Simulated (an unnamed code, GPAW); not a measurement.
# How H2PdS2 (model structure) absorbs and reflects light, part 3 of 3

Aim: the dielectric function of H2PdS2 (model structure), and the optical constants that follow from it. The structure is a model built here, which may or may not match a known phase. It was built so: All Ni replaced by Pd and O replaced by S in the P-3m1 structure of NiH2O2. The cell is first relaxed with the unnamed code.

GPAW 26.7.0; DFT, revPBE, plane-wave PAW (GPAW data sets), scalar-relativistic, RPA, optical limit.

So far. Step 3 (Ground state): There are states at the Fermi level within the smearing, so the occupations stay smeared and the carriers get a Drude term.

### Step 5. Dielectric function, RPA

Local fields let the induced charge screen the field inside the cell, which as a rule lowers ε, most along directions where the density is uneven.

This step: DFT, revPBE, plane-wave PAW (GPAW data sets), scalar-relativistic, RPA, optical limit (GPAW 26.7.0).

The input, df.py:

```python
from gpaw.response.df import DielectricFunction

df = DielectricFunction('full.gpw', frequencies={'type': 'nonlinear', 'domega0': 0.03, 'omega2': 8},
                        ecut=50,
                        eta=0.05,
                        nbands=51,
                        rate=0.05,
                        txt='df.txt')
for direction in ['x', 'z']:
    df.get_dielectric_function(xc='RPA', direction=direction, filename=f'df_{direction}.csv')
```

Run with:

```
> OMP_NUM_THREADS=1 python df.py
```

Numbers of over 12 decimals in the logs are rounded to 6 here.

The log of the run:

```text
Using integrator: PointIntegrator
NonLinearFrequencyDescriptor(from 0.000 to 76.487 eV, 515 points)
Nonperiodic BCs:  [False False False]
Using integrator: PointIntegrator
NonLinearFrequencyDescriptor(from 0.000 to 76.487 eV, 515 points)
Nonperiodic BCs:  [False False False]
Using integrator: PointIntegrator

Calculating chi0 body with:
    Ground state adapter containing:
    Number of spins: 1
    Number of kpoints: 864
    Number of irreducible kpoints: 100
    Number of completely occupied states: 14
    Number of partially occupied states: 16

    Linear response parametrization:
    q_c: [0.0, 0.0, 0.0]
    Number of frequency points: 515
    Planewave cutoff: 50.0
    Number of bands: 51
    Number of planewaves: 81
    Broadening (eta): 0.05

Integrating chi0 body.

Symmetries of q_c:
    Direct symmetries (Uq -> q): 12
    Indirect symmetries (TUq -> q): 0
In total 12 allowed symmetries.

100 groups of equivalent kpoints. 88.425926% reduction.

Integral kind: spectral function

Calculating chi0 optical extensions with:
    Ground state adapter containing:
    Number of spins: 1
    Number of kpoints: 864
    Number of irreducible kpoints: 100
    Number of completely occupied states: 14
    Number of partially occupied states: 16

    Linear response parametrization:
    Number of frequency points: 515
    Planewave cutoff: 50.0
    Number of bands: 51
    Number of planewaves: 81
    Broadening (eta): 0.05
Integrating chi0 head and wings.

Symmetries of q_c:
    Direct symmetries (Uq -> q): 12
    Indirect symmetries (TUq -> q): 0
In total 12 allowed symmetries.

100 groups of equivalent kpoints. 88.425926% reduction.

Integral kind: spectral function wings

Calculating drude chi0 with:
    Number of frequency points:515
    Plasma frequency decay rate: 0.05 eV

    Ground state adapter containing:
    Number of spins: 1
    Number of kpoints: 864
    Number of irreducible kpoints: 100
    Number of completely occupied states: 14
    Number of partially occupied states: 16

Symmetries of q_c:
    Direct symmetries (Uq -> q): 12
    Indirect symmetries (TUq -> q): 0
In total 12 allowed symmetries.

100 groups of equivalent kpoints. 88.425926% reduction.

Integral kind: intraband
Plasma frequency:
[[3.39-0.j 0.  +0.j 0.  -0.j]
 [0.  +0.j 3.39-0.j 0.  -0.j]
 [0.  -0.j 0.  +0.j 0.3 +0.j]]
```

The Im ε has structure finer than the step of the table below, so its rows give means over 0.5 eV, whole bins alone (the curve runs from 0.305 to 19.9 eV). Peaks (eV: height): E ∥ x 2.28: 6.71; E ∥ z 4.56: 2.23, 9.28: 2.08, 10.24: 1.84, 11.18: 1.69, 12.18: 2.06, 13.08: 2.27, 14.68: 2.70.

Sum at mesh points, not converged in k. The Im ε by photon energy; means over each step:

```
photon energy (eV)  E ∥ x   E ∥ z
               1.0   3.55  0.0968
               1.5  0.896  0.0213
               2.0   2.82  0.0734
               2.5   4.78   0.284
               3.0   2.07   0.510
               3.5   2.22   0.912
               4.0   2.25    1.04
               4.5   1.06    1.44
               5.0   1.00   0.792
               5.5   1.26   0.515
               6.0   1.46   0.367
               6.5   2.23    1.04
               7.0   3.78    1.27
               7.5   3.46   0.753
               8.0   2.91   0.754
               8.5   1.83    1.30
               9.0   1.95    1.77
               9.5   1.87    1.78
              10.0   1.83    1.63
              10.5   1.42    1.46
              11.0   1.66    1.58
              11.5   1.41    1.22
              12.0   1.42    1.81
              12.5   1.22    1.77
              13.0  0.992    2.00
              13.5   1.01    1.95
              14.0  0.932    1.83
              14.5  0.890    2.41
              15.0  0.898    1.92
              15.5  0.789    1.47
              16.0  0.755    1.31
              16.5  0.704    1.06
              17.0  0.621   0.840
              17.5  0.607   0.733
              18.0  0.606   0.706
              18.5  0.574   0.702
              19.0  0.532   0.662
              19.5  0.494   0.609
```

Values under 1 per cm are given as 1; sum at mesh points, not converged in k. The absorption coefficient by photon energy:

```
photon energy (eV)  E ∥ x (1/cm)  E ∥ z (1/cm)
                 1         3.9e5          1991
                 2         1.5e5          4331
                 3         1.5e5         40497
                 4         3.9e5         1.4e5
                 5         1.9e5         1.3e5
                 6         2.3e5         68838
                 7         6.4e5         2.9e5
                 8         9.1e5         1.8e5
                 9         8.1e5         4.9e5
                10         9.0e5         5.6e5
                11         9.3e5         6.1e5
                12         9.2e5         7.6e5
                13         7.5e5         8.9e5
                14         7.9e5         9.2e5
                15         8.7e5         1.5e6
                16         7.9e5         1.3e6
                17         6.8e5         1.0e6
                18         7.3e5         8.0e5
                19         7.3e5         8.5e5
```

The reflectivity at normal incidence has structure finer than the step of the table below, so its rows give means over 0.5 eV, whole bins alone (the curve runs from 0.305 to 19.9 eV). Peaks (eV: height): E ∥ x 0.72: 92.0, 2.62: 48.5, 3.30: 28.7, 3.72: 19.5, 7.15: 25.9; E ∥ z 4.56: 12.1, 9.28: 10.8, 10.24: 9.53, 13.34: 13.8, 14.87: 23.0, 15.54: 17.2, 16.23: 17.2.

Sum at mesh points, not converged in k. Table of reflectivity at normal incidence by photon energy; means over each step:

```
photon energy (eV)  E ∥ x (%)  E ∥ z (%)
               1.0       90.3       4.66
               1.5       64.2       5.47
               2.0       14.6       6.32
               2.5       37.4       7.24
               3.0       15.7       7.44
               3.5       15.6       8.29
               4.0       15.2       7.16
               4.5       6.73       9.05
               5.0       4.80       3.92
               5.5       7.34       3.97
               6.0       8.92       4.92
               6.5       12.6       8.46
               7.0       20.0       6.62
               7.5       21.0       4.70
               8.0       21.6       6.18
               8.5       17.5       8.81
               9.0       12.8       9.74
               9.5       13.5       9.11
              10.0       15.1       8.29
              10.5       11.8       7.23
              11.0       13.1       7.90
              11.5       11.9       5.90
              12.0       13.0       9.45
              12.5       13.8       9.15
              13.0       11.1       10.6
              13.5       9.74       11.8
              14.0       9.63       10.0
              14.5       8.76       15.2
              15.0       8.75       20.6
              15.5       9.13       16.0
              16.0       7.87       15.8
              16.5       8.13       15.9
              17.0       6.86       13.2
              17.5       6.31       10.2
              18.0       6.23       8.00
              18.5       6.30       8.47
              19.0       6.46       7.30
              19.5       5.85       7.28
```

Sum at mesh points, not converged in k. The Im ε, E ∥ x by photon energy; read off at these points:

```
photon energy (eV)  without local fields  with local fields
              0.50                  49.2               46.9
              1.00                  2.83               2.78
              1.50                 0.790              0.759
              2.00                  2.61               2.28
              2.28                  7.81               6.69
              2.50                  5.68               5.70
              3.00                  1.39               1.31
              3.50                  1.87               1.71
              4.00                  2.45               2.67
              4.50                 0.994               1.06
              5.00                  1.07               1.02
              5.50                  1.47               1.31
              6.00                  1.35               1.28
              6.50                  2.83               2.51
              7.00                  4.60               3.95
              7.15                  5.81               5.12
              7.50                  4.13               3.56
              8.00                  3.26               2.81
              8.50                  2.09               1.80
              9.00                  3.09               2.20
              9.50                  2.30               1.82
             10.00                  2.34               1.89
             10.50                  1.79               1.35
             11.00                  2.32               1.79
             11.50                  1.91               1.37
             12.00                  1.94               1.42
             12.50                  1.45               1.12
             13.00                  1.24              0.899
             13.50                  1.42              0.987
             14.00                  1.81              0.915
             14.50                  1.27              0.904
             15.00                 0.913              0.935
             15.50                 0.757              0.774
             16.00                 0.745              0.771
             16.50                 0.602              0.715
             17.00                 0.574              0.613
             17.50                 0.449              0.599
             18.00                 0.423              0.619
             18.50                 0.342              0.581
             19.00                 0.271              0.549
             19.50                 0.242              0.506
```

The loss function −Im 1/ε at q → 0 has structure finer than the step of the table below, so its rows give means over 0.5 eV, whole bins alone (the curve runs from 0.305 to 19.9 eV). Peaks (eV: height): E ∥ x 1.66: 0.986, 4.33: 0.774, 12.92: 1.00, 14.59: 1.01, 15.54: 1.19, 16.75: 1.19, 19.09: 1.26; E ∥ z 4.79: 0.371, 7.10: 0.259, 11.25: 0.379, 17.28: 1.23, 18.62: 1.27.

Sum at mesh points, not converged in k. Loss function −Im 1/ε at q → 0 against energy loss; means over each step:

```
energy loss (eV)   E ∥ x    E ∥ z
             1.0  0.0148   0.0173
             1.5   0.303  0.00318
             2.0   0.261  0.00922
             2.5   0.204   0.0311
             3.0   0.421   0.0558
             3.5   0.380   0.0933
             4.0   0.401    0.136
             4.5   0.518    0.175
             5.0   0.244    0.221
             5.5   0.174    0.112
             6.0   0.160   0.0639
             6.5   0.165    0.108
             7.0   0.158    0.220
             7.5   0.272    0.151
             8.0   0.341    0.108
             8.5   0.540    0.135
             9.0   0.437    0.195
             9.5   0.486    0.270
            10.0   0.525    0.272
            10.5   0.637    0.299
            11.0   0.550    0.307
            11.5   0.651    0.288
            12.0   0.666    0.256
            12.5   0.800    0.326
            13.0   0.917    0.307
            13.5   0.867    0.415
            14.0   0.933    0.374
            14.5   0.935    0.356
            15.0   0.926    0.539
            15.5    1.07    0.678
            16.0    1.03    0.757
            16.5    1.12    0.944
            17.0    1.12     1.15
            17.5    1.08     1.20
            18.0    1.07     1.10
            18.5    1.12     1.14
            19.0    1.19     1.10
            19.5    1.16     1.17
```

Optical constants at common wavelengths, from n + ik = √ε:

```
wavelength (nm)   n x    k x  R (%) x  1/α x   n z    k z  R (%) z   1/α z
           1550  0.66  4.930     90.3  25 nm  1.53  0.064      4.4  1.9 µm
           1064  0.25  2.976     90.3  28 nm  1.57  0.017      4.9  4.9 µm
            800  0.29  1.375     67.7  46 nm  1.62  0.006      5.5   11 µm
            633  1.49  0.853     14.0  59 nm  1.66  0.019      6.2  2.6 µm
            365  0.96  0.729     12.6  40 nm  1.72  0.242      7.7  120 nm
            248  1.38  0.369      4.9  54 nm  1.35  0.260      3.4   76 nm
            193  1.86  0.627     13.3  24 nm  1.79  0.231      8.6   67 nm
```

A polished face would reflect 16 % of daylight and look blue-green (CIE x = 0.254, y = 0.317 under D65).

### Step 6. Summary of results

In words: At this level (revPBE, RPA) H2PdS2 is a metal. The mesh is too coarse to trust the carriers' weight, the reflectivity or the colour to better than tens of per cent. The cell grew by 35.9 % in volume. A polished face would reflect 16 % of daylight and look blue-green (CIE x = 0.254, y = 0.317 under D65). The carriers' damping of 0.05 eV is typed, not computed; it shapes the response at the lowest energies. The run has no spin polarisation; magnetic order or correlation, untested here, could change the spectrum. The cell grew by 36 % in the relaxation, which can come from the guessed start or, where layers or molecules are weakly bound, from the missing dispersion term; a larger cell lowers ε. In this version of GPAW the matrix elements of the optical limit are incomplete, which can lower ε − 1 by up to a tenth where first-row anions or d states rule, and shift it by more in d metals. GPAW's carrier term has the form −ωp²/(ω + i·rate)², which damps like twice the rate and fails at low energy, so the curves leave the lowest energies out. The sum runs over mesh points 0.15 Å⁻¹ apart with no interpolation, so peaks are partly noise of the mesh, and the Drude plasma energy, a sum over the Fermi surface, isn't converged.

[Machine, clock and banner lines and Python warnings are left out of the logs.]

[Logs are printed without paths, hosts, clocks, repeated set-up lines and the standing remarks that a program may print on its own settings, such as how far it seeks lower states.]

[Hosts, paths, dates, database ids (printed as entryN), source tags and the programs' standing remarks are cut or masked in the printed files.]
